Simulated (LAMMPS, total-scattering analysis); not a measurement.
**(K0.77,Na0.23)Br at several temperatures, unlabelled**

(K0.77,Na0.23)Br (K 38.7, Na 11.3, Br 50.0 atom %) was run from a melt by classical molecular dynamics (LAMMPS) with the Lennard-Jones and Coulomb ion parameters for SPC/E (Joung and Cheatham, J. Phys. Chem. B 112, 9020 (2008)), full charges, 600 atoms, and sampled at 1000, 1200 and 1600 K. The totals are in Faber–Ziman form. Below 4 Å⁻¹ the partials are summed on the cell's own reciprocal vectors (from 0.19 Å⁻¹) and folded with a Gaussian of σ = 0.07 Å⁻¹; above it they are transforms of g(r) out to 16.0 Å, tapered over the last 40 %. X-rays take neutral-atom form factors, neutrons coherent lengths (K 3.67, Na 3.63, Br 6.79 fm). G(r) = 4πrρ₀[g(r) − 1] carries the resolution of a Lorch-windowed transform up to 20 Å⁻¹. The patterns are simulated, not measured. These ion parameters were fitted for water; with full charges and no polarisation the melts tend to be sluggish and to freeze at too high a temperature.

X-ray S(Q):

```
Q (Å⁻¹)     A     B     C
   1.00  0.34  0.15  0.19
   1.25  0.59  0.34  0.44
   1.50  0.95  0.95  0.95
   1.75  0.97  1.03  1.00
   2.00  1.08  1.17  1.13
   2.25  1.12  1.14  1.13
   2.50  1.16  1.06  1.07
   2.75  1.09  1.09  1.08
   3.00  0.98  1.07  1.03
   3.25  0.91  0.88  0.90
   3.50  0.89  0.84  0.85
   3.75  0.92  0.90  0.92
   4.00  1.01  1.02  1.02
   4.25  1.06  1.11  1.09
   4.50  1.06  1.10  1.08
   4.75  1.03  1.04  1.04
   5.00  0.99  0.97  0.98
   5.25  0.96  0.93  0.95
   5.50  0.96  0.94  0.95
   5.75  0.98  0.98  0.98
   6.00  1.01  1.03  1.01
   6.25  1.02  1.04  1.03
   6.50  1.02  1.03  1.03
   6.75  1.01  1.01  1.01
   7.00  0.99  0.98  0.99
   7.25  0.99  0.98  0.98
   7.50  0.99  0.98  0.98
   7.75  0.99  1.00  0.99
   8.00  1.00  1.01  1.00
```

Maxima of the X-ray G(r), r in Å (Å⁻²): A: 3.16 (0.4), 4.75 (0.1), 9.77 (0.1); B: 3.20 (0.6), 4.57 (0.3), 6.81 (0.0), 9.08 (0.1); C: 3.19 (0.5), 4.75 (0.2), 6.90 (0.0), 9.27 (0.1).

**Question.** Match A to C with the temperatures and say which state each is in.

The highest of the first maxima of G(r) sinks as thermal motion grows: B 0.64, C 0.55, A 0.42. The oscillations beyond 6 Å have r.m.s. B 0.06, C 0.04, A 0.03 Å⁻².

| pattern | T (K) | state | density (g/cm³) | largest m.s.d. (Å²) | Q6 |
| --- | --- | --- | --- | --- | --- |
| B | 1000 | liquid | 1.978 | 15.94 | 0.02 |
| C | 1200 | liquid | 1.843 | 33.22 | 0.03 |
| A | 1600 | liquid | 1.521 | 75.35 | 0.03 |

Q6 is the global bond-order parameter: in a liquid or glass it falls as one over the root of the number of bonds (a few hundredths in 600 atoms, up to 0.15 in 64), and in a crystal it lies between about 0.1 and 0.65 by structure.

Measured cost of a run of the study that this comes from (LAMMPS, dynamics of 29108 steps in all, K58Na17Br75, 600 atoms): 45 s on 1 thread of Arm Neoverse V2, shared host.

[Logs are printed without paths, hosts, clocks, repeated set-up lines and the standing remarks that a program may print on its own settings, such as how far it seeks lower states.]
